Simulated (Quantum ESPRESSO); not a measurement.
# PtSe2 (Sudovikovite): what a setting does to the phonons, part 2 of 7

Aim: how the phonons of PtSe2 (Sudovikovite) move with one setting, and at what cost.

Quantum ESPRESSO 7.5; DFT LDA, scalar-relativistic, plane waves, JTH PAW pseudopotentials.

So far. Step 2 (A first look): No gap opens on this mesh, so smearing is kept; the start stands at -0.17 GPa. Step 4 (Ground state): The cell stands at -0.04 GPa, close enough for phonons. The relaxed cell has a = 3.744, c = 4.752 Å (conventional setting).

The database entry behind the starting cell has ideal inner coordinates that were not refined, so it need not match the best structure at ambient conditions.

## (5) Linear response at Γ

At q = 0 one unit cell holds all displacements; symmetry groups them into irreducible representations that are solved one by one. With smeared occupations no response to a homogeneous field can be asked.

File ph.in:

```
phonons
&INPUTPH
  prefix       = 'x'
  outdir       = './tmp'
  fildyn       = 'g.dyn'
  tr2_ph       = 1.0d-18
  alpha_mix(1) = 0.4
  nmix_ph      = 8
/
0.000000000000 0.000000000000 0.000000000000
```

The run is started by

```bash
OMP_NUM_THREADS=1 mpirun -n 4 ph.x -nk 4 -in ph.in > ph.out
```

What it wrote:

```text
[banners, grids, parts of the stress and lines that vanish by symmetry left out]
[banner, memory and clock lines left out]
Program PHONON v.7.5

     ./tmp/x.save/

     file Pt.upf: wavefunction(s)  6S 0S 6P 0P 5D 0D renormalized
     file Se.upf: wavefunction(s)  0S 4P 0P renormalized

     IMPORTANT: XC functional enforced from input :
     Exchange-correlation= PW
                           (   1   4   0   0   0   0   0)
     Any further DFT definition will be discarded
     Please, verify this is what you really want

     G-vector sticks info

     Check: negative core charge=   -0.000010

     negative rho (up, down):  4.631E-04 0.000E+00
     Reading collected, re-writing distributed wavefunctions in ./tmp/

     Number and degeneracy of irreps per q-point
       N         xq(1)         xq(2)         xq(3)   N irreps
       1   0.000000000   0.000000000   0.000000000       6
        1   2   1   1   2   2

     Calculation of q =    0.0000000   0.0000000   0.0000000

     phonons

     bravais-lattice index     =            0
     lattice parameter (alat)  =       7.0753  a.u.
     unit-cell volume          =     389.3250 (a.u.)^3
     number of atoms/cell      =            3
     number of atomic types    =            2
     kinetic-energy cut-off    =      40.0000  Ry
     charge density cut-off    =     200.0000  Ry
     convergence threshold     =      1.0E-18
     beta                      =       0.4000
     number of iterations used =            8
     Exchange-correlation= PW
                           (   1   4   0   0   0   0   0)

     celldm(1)=    7.07526  celldm(2)=    0.00000  celldm(3)=    0.00000
     celldm(4)=    0.00000  celldm(5)=    0.00000  celldm(6)=    0.00000

     crystal axes: (cart. coord. in units of alat)
               a(1) = (  1.0000  0.0000  0.0000 )
               a(2) = ( -0.5000  0.8660  0.0000 )
               a(3) = (  0.0000  0.0000  1.2693 )

     reciprocal axes: (cart. coord. in units 2 pi/alat)
               b(1) = (  1.0000  0.5774 -0.0000 )
               b(2) = (  0.0000  1.1547  0.0000 )
               b(3) = (  0.0000 -0.0000  0.7879 )

     Atoms inside the unit cell:

     Cartesian axes

     site n.  atom      mass           positions (alat units)
        1  Pt    195.0840   tau(    1) = (    0.00000    0.00000    0.00000  )
        2  Se     78.9710   tau(    2) = (   -0.00000    0.57735    0.33729  )
        3  Se     78.9710   tau(    3) = (    0.50000    0.28868    0.93198  )

     Computing dynamical matrix for
                    q = (   0.0000000   0.0000000   0.0000000 )

     13 Sym.Ops. (with q -> -q+G )

     G cutoff =  253.6032  (  18581 G-vectors)     FFT grid: ( 32, 32, 45)
     G cutoff =  202.8825  (  13303 G-vectors)  smooth grid: ( 30, 30, 40)

     number of k points=   131  Marzari-Vanderbilt smearing, width (Ry)=  0.0200

     PseudoPot. # 1 for Pt read from file:
     ./pseudo/Pt.upf
     Pseudo is Projector augmented-wave + core cor, Zval = 10.0
     Shape of augmentation charge: SINC**2
     Using radial grid of 1126 points,  6 beta functions with:
                l(1) =   0
                l(2) =   0
                l(3) =   1
                l(4) =   1
                l(5) =   2
                l(6) =   2
     Q(r) pseudized with 0 coefficients

     PseudoPot. # 2 for Se read from file:
     ./pseudo/Se.upf
     Pseudo is Projector augmented-wave + core cor, Zval =  6.0
     Shape of augmentation charge: BESSEL
     Using radial grid of 1059 points,  4 beta functions with:
                l(1) =   0
                l(2) =   0
                l(3) =   1
                l(4) =   1
     Q(r) pseudized with 0 coefficients

     Mode symmetry, D_3d (-3m)  point group:

     Atomic displacements:
     There are    6 irreducible representations

     Representation     1      1 modes -  To be done

     Representation     2      2 modes -  To be done

     Representation     3      1 modes -  To be done

     Representation     4      1 modes -  To be done

     Representation     5      2 modes -  To be done

     Representation     6      2 modes -  To be done

     Alpha used in Ewald sum =   1.9000

     negative rho (up, down):  4.631E-04 0.000E+00

     Representation #   1 mode #   1

     Self-consistent Calculation

     Pert. #  1: Fermi energy shift (Ry) =    -8.0893E-02     0.0000E+00

      iter #   1   av.it.:   8.2
      thresh= 1.000E-02 alpha_mix =  0.400 |ddv_scf|^2 =  1.822E-05

     Pert. #  1: Fermi energy shift (Ry) =     1.8480E-01     0.0000E+00

      iter #   2   av.it.:  13.8
      thresh= 4.269E-04 alpha_mix =  0.400 |ddv_scf|^2 =  6.982E-06

     Pert. #  1: Fermi energy shift (Ry) =     6.3356E-03     0.0000E+00

      iter #   3   av.it.:  13.8
      thresh= 2.642E-04 alpha_mix =  0.400 |ddv_scf|^2 =  7.419E-07

     Pert. #  1: Fermi energy shift (Ry) =     4.4259E-02     0.0000E+00

      iter #   4   av.it.:  13.2
      thresh= 8.614E-05 alpha_mix =  0.400 |ddv_scf|^2 =  6.680E-09

     Pert. #  1: Fermi energy shift (Ry) =     4.3512E-02     0.0000E+00

      iter #   5   av.it.:  13.9
      thresh= 8.173E-06 alpha_mix =  0.400 |ddv_scf|^2 =  1.351E-10

     Pert. #  1: Fermi energy shift (Ry) =     4.2679E-02     0.0000E+00

      iter #   6   av.it.:  12.4
      thresh= 1.162E-06 alpha_mix =  0.400 |ddv_scf|^2 =  2.546E-11

     Pert. #  1: Fermi energy shift (Ry) =     4.2122E-02     0.0000E+00

      iter #   7   av.it.:  13.4
      thresh= 5.046E-07 alpha_mix =  0.400 |ddv_scf|^2 =  2.542E-13

     Pert. #  1: Fermi energy shift (Ry) =     4.2121E-02     0.0000E+00

      iter #   8   av.it.:  13.8
      thresh= 5.042E-08 alpha_mix =  0.400 |ddv_scf|^2 =  3.446E-14

     Pert. #  1: Fermi energy shift (Ry) =     4.2124E-02     0.0000E+00

      iter #   9   av.it.:  12.2
      thresh= 1.856E-08 alpha_mix =  0.400 |ddv_scf|^2 =  4.213E-15

     Pert. #  1: Fermi energy shift (Ry) =     4.2126E-02     0.0000E+00

      iter #  10   av.it.:  13.2
      thresh= 6.490E-09 alpha_mix =  0.400 |ddv_scf|^2 =  3.724E-17

     Pert. #  1: Fermi energy shift (Ry) =     4.2126E-02     0.0000E+00

      iter #  11   av.it.:  13.0
      thresh= 6.102E-10 alpha_mix =  0.400 |ddv_scf|^2 =  6.159E-19

     End of self-consistent calculation

     Convergence has been achieved

     Representation #   2 modes #   2   3

     Self-consistent Calculation
      iter #   1   av.it.:   7.6
      thresh= 1.000E-02 alpha_mix =  0.400 |ddv_scf|^2 =  1.919E-07
      iter #   2   av.it.:  14.4
      thresh= 4.380E-05 alpha_mix =  0.400 |ddv_scf|^2 =  2.381E-08
      iter #   3   av.it.:  15.1
      thresh= 1.543E-05 alpha_mix =  0.400 |ddv_scf|^2 =  1.263E-09
[...]
End of self-consistent calculation

     Convergence has been achieved

     Representation #   3 mode #   4

     Self-consistent Calculation
[...]
End of self-consistent calculation

     Convergence has been achieved

     Representation #   4 mode #   5

     Self-consistent Calculation
[...]
End of self-consistent calculation

     Convergence has been achieved

     Representation #   5 modes #   6   7

     Self-consistent Calculation
[...]
End of self-consistent calculation

     Convergence has been achieved

     Representation #   6 modes #   8   9

     Self-consistent Calculation
[...]
iter #   4   av.it.:  15.3
      thresh= 3.047E-06 alpha_mix =  0.400 |ddv_scf|^2 =  2.435E-11
      iter #   5   av.it.:  14.6
      thresh= 4.935E-07 alpha_mix =  0.400 |ddv_scf|^2 =  1.254E-12
      iter #   6   av.it.:  14.3
      thresh= 1.120E-07 alpha_mix =  0.400 |ddv_scf|^2 =  1.591E-13
      iter #   7   av.it.:  14.7
      thresh= 3.988E-08 alpha_mix =  0.400 |ddv_scf|^2 =  4.036E-15
      iter #   8   av.it.:  14.6
      thresh= 6.353E-09 alpha_mix =  0.400 |ddv_scf|^2 =  1.921E-17
      iter #   9   av.it.:  14.4
      thresh= 4.383E-10 alpha_mix =  0.400 |ddv_scf|^2 =  3.417E-18
      iter #  10   av.it.:  15.6
      thresh= 1.848E-10 alpha_mix =  0.400 |ddv_scf|^2 =  2.640E-20

     End of self-consistent calculation

     Convergence has been achieved

     Number of q in the star =    1
     List of q in the star:
          1   0.000000000   0.000000000   0.000000000

     Diagonalizing the dynamical matrix

     q = (    0.000000000   0.000000000   0.000000000 )

 **************************************************************************
     freq (    1) =      -0.037495 [THz] =      -1.250704 [cm-1]
     freq (    2) =       0.036297 [THz] =       1.210721 [cm-1]
     freq (    3) =       0.036297 [THz] =       1.210721 [cm-1]
     freq (    4) =       4.887624 [THz] =     163.033596 [cm-1]
     freq (    5) =       4.887624 [THz] =     163.033596 [cm-1]
     freq (    6) =       6.204186 [THz] =     206.949382 [cm-1]
     freq (    7) =       6.596428 [THz] =     220.033141 [cm-1]
     freq (    8) =       6.596428 [THz] =     220.033141 [cm-1]
     freq (    9) =       6.624590 [THz] =     220.972549 [cm-1]
 **************************************************************************

     Mode symmetry, D_3d (-3m)  point group:

     freq (   1-   1) =         -1.3  [cm-1]   --> A_2u L_2'       I
     freq (   2-   3) =          1.2  [cm-1]   --> E_u  L_3'       I
     freq (   4-   5) =        163.0  [cm-1]   --> E_g  L_3        R
     freq (   6-   6) =        206.9  [cm-1]   --> A_1g L_1        R
     freq (   7-   8) =        220.0  [cm-1]   --> E_u  L_3'       I
     freq (   9-   9) =        221.0  [cm-1]   --> A_2u L_2'       I
```

It took 7.3 min on 4 MPI ranks of Arm Neoverse V1, shared host; 29 min of CPU time.

This step gave:

- largest acoustic frequency at the zone centre before the sum rule: -1.25 cm⁻¹
- highest optical zone-centre mode (no LO-TO term): 221.0 cm⁻¹
- lowest optical zone-centre mode: 163.0 cm⁻¹

The acoustic modes at Γ come out as far as 1.2 cm⁻¹ from zero, where they should vanish, a small numerical error.

## (6) Zone-centre analysis

A rigid shift of the crystal must cost nothing, but grids and finite bases break this; the acoustic sum rule is imposed before the matrix is diagonalised again.

File dynmat.in:

```
&INPUT
  fildyn = 'g.dyn'
  asr    = 'crystal'
  fileig = 'dynmat.eig'
/
```

The run is started by

```bash
dynmat.x -in dynmat.in > dynmat.out
```

What it wrote:

```text
[banner, memory and clock lines left out]
Program DYNMAT v.7.5

     Reading Dynamical Matrix from file g.dyn
     ...Force constants read
     ...epsilon and Z* not read (not found on file)
     Acoustic Sum Rule: || Z*(ASR) - Z*(orig)|| =    0.000000E+00
     Acoustic Sum Rule: ||dyn(ASR) - dyn(orig)||=    3.246021E-05
     A direction for q was not specified:TO-LO splitting will be absent

     Polarizability (A^3 units)
     multiply by 1.000000 for Clausius-Mossotti correction
         0.000000    0.000000    0.000000
         0.000000    0.000000    0.000000
         0.000000    0.000000    0.000000

     IR activities are in (D/A)^2/amu units

# mode   [cm-1]    [THz]      IR
    1     -0.00   -0.0000    0.0000
    2      0.00    0.0000    0.0000
    3      0.00    0.0000    0.0000
    4    163.03    4.8876    0.0000
    5    163.03    4.8876    0.0000
    6    206.95    6.2042    0.0000
    7    220.03    6.5964    0.0000
    8    220.03    6.5964    0.0000
    9    220.98    6.6247    0.0000

[end of the log left out, with the tail of the file of modes that dynmat.x writes under the same name]
```

Elapsed: 0.46 s, on 1 thread.

Unit eigenvectors of the mass-weighted matrix after the sum rule; no LO-TO term. Modes at Γ, with each element's share of the kinetic energy:

| mode | frequency (cm⁻¹) | Pt % | Se % |
| --- | --- | --- | --- |
| 1 | 0.0 | 55 | 45 |
| 2 | 0.0 | 55 | 45 |
| 3 | 0.0 | 55 | 45 |
| 4 | 163.0 | 0 | 100 |
| 5 | 163.0 | 0 | 100 |
| 6 | 207.0 | 0 | 100 |
| 7 | 220.0 | 45 | 55 |
| 8 | 220.0 | 45 | 55 |
| 9 | 221.0 | 45 | 55 |

Displacements in mode 5 (163.0 cm⁻¹), the largest set to 1:
```
Pt1  0.00  0.00  0.00
Se2  1.00  0.03  0.00
Se3 -1.00 -0.03  0.00
```

Displacements in mode 9 (221.0 cm⁻¹), the largest set to 1:
```
Pt1  0.00  0.00  0.81
Se2  0.00  0.00 -1.00
Se3  0.00  0.00 -1.00
```

The rule moves no optical mode by more than 0.1 cm⁻¹.

## (7) Self-consistent run for the response, cutoff 14 Ry

Energy, stress and frequencies converge at unlike rates, so the cutoff is scanned on the frequencies themselves.

File scf.in:

```
&CONTROL
  calculation = 'scf'
  prefix      = 'x'
  outdir      = './tmp'
  pseudo_dir  = './pseudo'
  tprnfor     = .true.
  tstress     = .true.
/
&SYSTEM
  ibrav       = 0
  nat         = 3
  ntyp        = 2
  ecutwfc     = 14.0
  ecutrho     = 70.0
  occupations = 'smearing'
  smearing    = 'mv'
  degauss     = 0.02
/
&ELECTRONS
  conv_thr         = 1.0d-12
  mixing_beta      = 0.7
  electron_maxstep = 100
/
ATOMIC_SPECIES
 Pt    195.0840  Pt.upf
 Se     78.9710  Se.upf
CELL_PARAMETERS angstrom
     3.744064687    0.000000000    0.000000000
    -1.872032344    3.242455132    0.000000000
     0.000000000    0.000000000    4.752239874
ATOMIC_POSITIONS crystal
 Pt     0.000000000   0.000000000   0.000000000
 Se     0.333333333   0.666666667   0.265737806
 Se     0.666666667   0.333333333   0.734262194
K_POINTS automatic
 12 12 8 0 0 0
```

The run is started by

```bash
OMP_NUM_THREADS=1 mpirun -n 4 pw.x -nk 4 -in scf.in > scf.out
```

What it wrote:

```text
[banners, grids, parts of the stress and lines that vanish by symmetry left out]
[banner, memory and clock lines left out]
Program PWSCF v.7.5

[...]
kinetic-energy cutoff     =      14.0000  Ry
     charge density cutoff     =      70.0000  Ry
     scf convergence threshold =      1.0E-12
[...]
Exchange-correlation= SLA PW NOGX NOGC
                           (   1   4   0   0   0   0   0)
[...]
12 Sym. Ops., with inversion, found
[...]
number of k points=   131  Marzari-Vanderbilt smearing, width (Ry)=  0.0200
[...]
End of self-consistent calculation
[...]
the Fermi energy is    10.5831 ev
!    total energy              =   -1092.70817615 Ry
[...]
convergence has been achieved in  12 iterations
[...]
atom    1 type  1   force =     0.00000000   -0.00000000    0.00000000
     atom    2 type  2   force =     0.00000000    0.00000000    0.01092667
     atom    3 type  2   force =     0.00000000    0.00000000   -0.01092667
     Total force =     0.015453     Total SCF correction =     0.000000
[...]
total   stress  (Ry/bohr**3)                   (kbar)     P=      -21.38
[...]
XML data file, charge density, pseudopotentials, collected wavefunctions
```

Elapsed: 5.3 s, on 4 MPI ranks; 21 s of CPU time.

## (8) Linear response at Γ, cutoff 14 Ry

It starts from a fresh copy of the ground state of step 7.

Edit ph.in of step 5 so:

```diff
@@ -4,3 +4,3 @@
   outdir       = './tmp'
-  fildyn       = 'g.dyn'
+  fildyn       = 's.dyn'
   tr2_ph       = 1.0d-18
```

The run is started by

```bash
OMP_NUM_THREADS=1 mpirun -n 4 ph.x -nk 4 -in ph.in > ph.out
```

What it wrote:

```text
[banners, grids, parts of the stress and lines that vanish by symmetry left out]
[banner, memory and clock lines left out]
Program PHONON v.7.5

[...]
Exchange-correlation= PW
                           (   1   4   0   0   0   0   0)
[...]
kinetic-energy cut-off    =      14.0000  Ry
     charge density cut-off    =      70.0000  Ry
     convergence threshold     =      1.0E-18
[...]
Exchange-correlation= PW
                           (   1   4   0   0   0   0   0)
[...]
q = (   0.0000000   0.0000000   0.0000000 )
     13 Sym.Ops. (with q -> -q+G )
     G cutoff =   88.7611  (   3863 G-vectors)     FFT grid: ( 20, 20, 24)
     G cutoff =   71.0089  (   2763 G-vectors)  smooth grid: ( 18, 18, 24)
     number of k points=   131  Marzari-Vanderbilt smearing, width (Ry)=  0.0200
[...]
Mode symmetry, D_3d (-3m)  point group:
[...]
Representation #   1 mode #   1
[...]
End of self-consistent calculation
[...]
Convergence has been achieved
     Representation #   6 modes #   8   9
[...]
End of self-consistent calculation
     Convergence has been achieved
[...]
q = (    0.000000000   0.000000000   0.000000000 )
[...]
freq (    1) =       0.108873 [THz] =       3.631603 [cm-1]
     freq (    2) =       0.108873 [THz] =       3.631603 [cm-1]
     freq (    3) =       0.236770 [THz] =       7.897797 [cm-1]
     freq (    4) =       5.261456 [THz] =     175.503276 [cm-1]
     freq (    5) =       5.261456 [THz] =     175.503276 [cm-1]
     freq (    6) =       6.387078 [THz] =     213.049989 [cm-1]
     freq (    7) =       6.931308 [THz] =     231.203564 [cm-1]
     freq (    8) =       6.968337 [THz] =     232.438694 [cm-1]
     freq (    9) =       6.968337 [THz] =     232.438694 [cm-1]
[...]
Mode symmetry, D_3d (-3m)  point group:
     freq (   1-   2) =          3.6  [cm-1]   --> E_u  L_3'       I
     freq (   3-   3) =          7.9  [cm-1]   --> A_2u L_2'       I
     freq (   4-   5) =        175.5  [cm-1]   --> E_g  L_3        R
     freq (   6-   6) =        213.0  [cm-1]   --> A_1g L_1        R
     freq (   7-   7) =        231.2  [cm-1]   --> A_2u L_2'       I
     freq (   8-   9) =        232.4  [cm-1]   --> E_u  L_3'       I
```

Run time: 88 s. Hardware: 4 MPI ranks; 5.8 min of CPU time.

## (9) Self-consistent run for the response, cutoff 20 Ry

Edit scf.in of step 7 so:

```diff
@@ -12,4 +12,4 @@
   ntyp        = 2
-  ecutwfc     = 14.0
-  ecutrho     = 70.0
+  ecutwfc     = 20.0
+  ecutrho     = 100.0
   occupations = 'smearing'
```

The run is started by

```bash
OMP_NUM_THREADS=1 mpirun -n 4 pw.x -nk 4 -in scf.in > scf.out
```

What it wrote:

```text
[banners, grids, parts of the stress and lines that vanish by symmetry left out]
[banner, memory and clock lines left out]
Program PWSCF v.7.5

[...]
kinetic-energy cutoff     =      20.0000  Ry
     charge density cutoff     =     100.0000  Ry
     scf convergence threshold =      1.0E-12
[...]
Exchange-correlation= SLA PW NOGX NOGC
                           (   1   4   0   0   0   0   0)
[...]
12 Sym. Ops., with inversion, found
[...]
number of k points=   131  Marzari-Vanderbilt smearing, width (Ry)=  0.0200
[...]
End of self-consistent calculation
[...]
the Fermi energy is    10.5195 ev
!    total energy              =   -1092.74397199 Ry
[...]
convergence has been achieved in  14 iterations
[...]
atom    1 type  1   force =    -0.00000000    0.00000000    0.00000000
     atom    2 type  2   force =    -0.00000000   -0.00000000    0.00598889
     atom    3 type  2   force =     0.00000000    0.00000000   -0.00598889
     Total force =     0.008470     Total SCF correction =     0.000000
[...]
total   stress  (Ry/bohr**3)                   (kbar)     P=       -2.77
[...]
XML data file, charge density, pseudopotentials, collected wavefunctions
```

The job ended after 10 s (4 MPI ranks; 40 s of CPU time).

## (10) Linear response at Γ, cutoff 20 Ry

It starts from a fresh copy of the ground state of step 9.

ph.in is that of step 8.

The run is started by

```bash
OMP_NUM_THREADS=1 mpirun -n 4 ph.x -nk 4 -in ph.in > ph.out
```

What it wrote:

```text
[banners, grids, parts of the stress and lines that vanish by symmetry left out]
[banner, memory and clock lines left out]
Program PHONON v.7.5

[...]
Exchange-correlation= PW
                           (   1   4   0   0   0   0   0)
[...]
kinetic-energy cut-off    =      20.0000  Ry
     charge density cut-off    =     100.0000  Ry
     convergence threshold     =      1.0E-18
[...]
Exchange-correlation= PW
                           (   1   4   0   0   0   0   0)
[...]
q = (   0.0000000   0.0000000   0.0000000 )
     13 Sym.Ops. (with q -> -q+G )
     G cutoff =  126.8016  (   6557 G-vectors)     FFT grid: ( 24, 24, 30)
     G cutoff =  101.4413  (   4711 G-vectors)  smooth grid: ( 24, 24, 25)
     number of k points=   131  Marzari-Vanderbilt smearing, width (Ry)=  0.0200
[...]
Mode symmetry, D_3d (-3m)  point group:
[...]
Representation #   1 mode #   1
[...]
End of self-consistent calculation
[...]
Convergence has been achieved
     Representation #   6 modes #   8   9
[...]
End of self-consistent calculation
     Convergence has been achieved
[...]
q = (    0.000000000   0.000000000   0.000000000 )
[...]
freq (    1) =       0.105894 [THz] =       3.532236 [cm-1]
     freq (    2) =       0.105894 [THz] =       3.532236 [cm-1]
     freq (    3) =       0.114603 [THz] =       3.822732 [cm-1]
     freq (    4) =       5.059295 [THz] =     168.759931 [cm-1]
     freq (    5) =       5.059295 [THz] =     168.759931 [cm-1]
     freq (    6) =       6.287777 [THz] =     209.737670 [cm-1]
     freq (    7) =       6.748835 [THz] =     225.116897 [cm-1]
     freq (    8) =       6.763217 [THz] =     225.596643 [cm-1]
     freq (    9) =       6.763217 [THz] =     225.596643 [cm-1]
[...]
Mode symmetry, D_3d (-3m)  point group:
     freq (   1-   2) =          3.5  [cm-1]   --> E_u  L_3'       I
     freq (   3-   3) =          3.8  [cm-1]   --> A_2u L_2'       I
     freq (   4-   5) =        168.8  [cm-1]   --> E_g  L_3        R
     freq (   6-   6) =        209.7  [cm-1]   --> A_1g L_1        R
     freq (   7-   7) =        225.1  [cm-1]   --> A_2u L_2'       I
     freq (   8-   9) =        225.6  [cm-1]   --> E_u  L_3'       I
```

The job ended after 2.7 min (4 MPI ranks; 11 min of CPU time).

[end of part 2 of 7]

[Host names and launcher messages were left out of these logs when they were recorded.]

[Logs are printed without paths, hosts, clocks, repeated set-up lines and the standing remarks that a program may print on its own settings, such as how far it seeks lower states.]

[Hosts, paths, dates, database ids (printed as entryN), source tags and the programs' standing remarks are cut or masked in the printed files.]
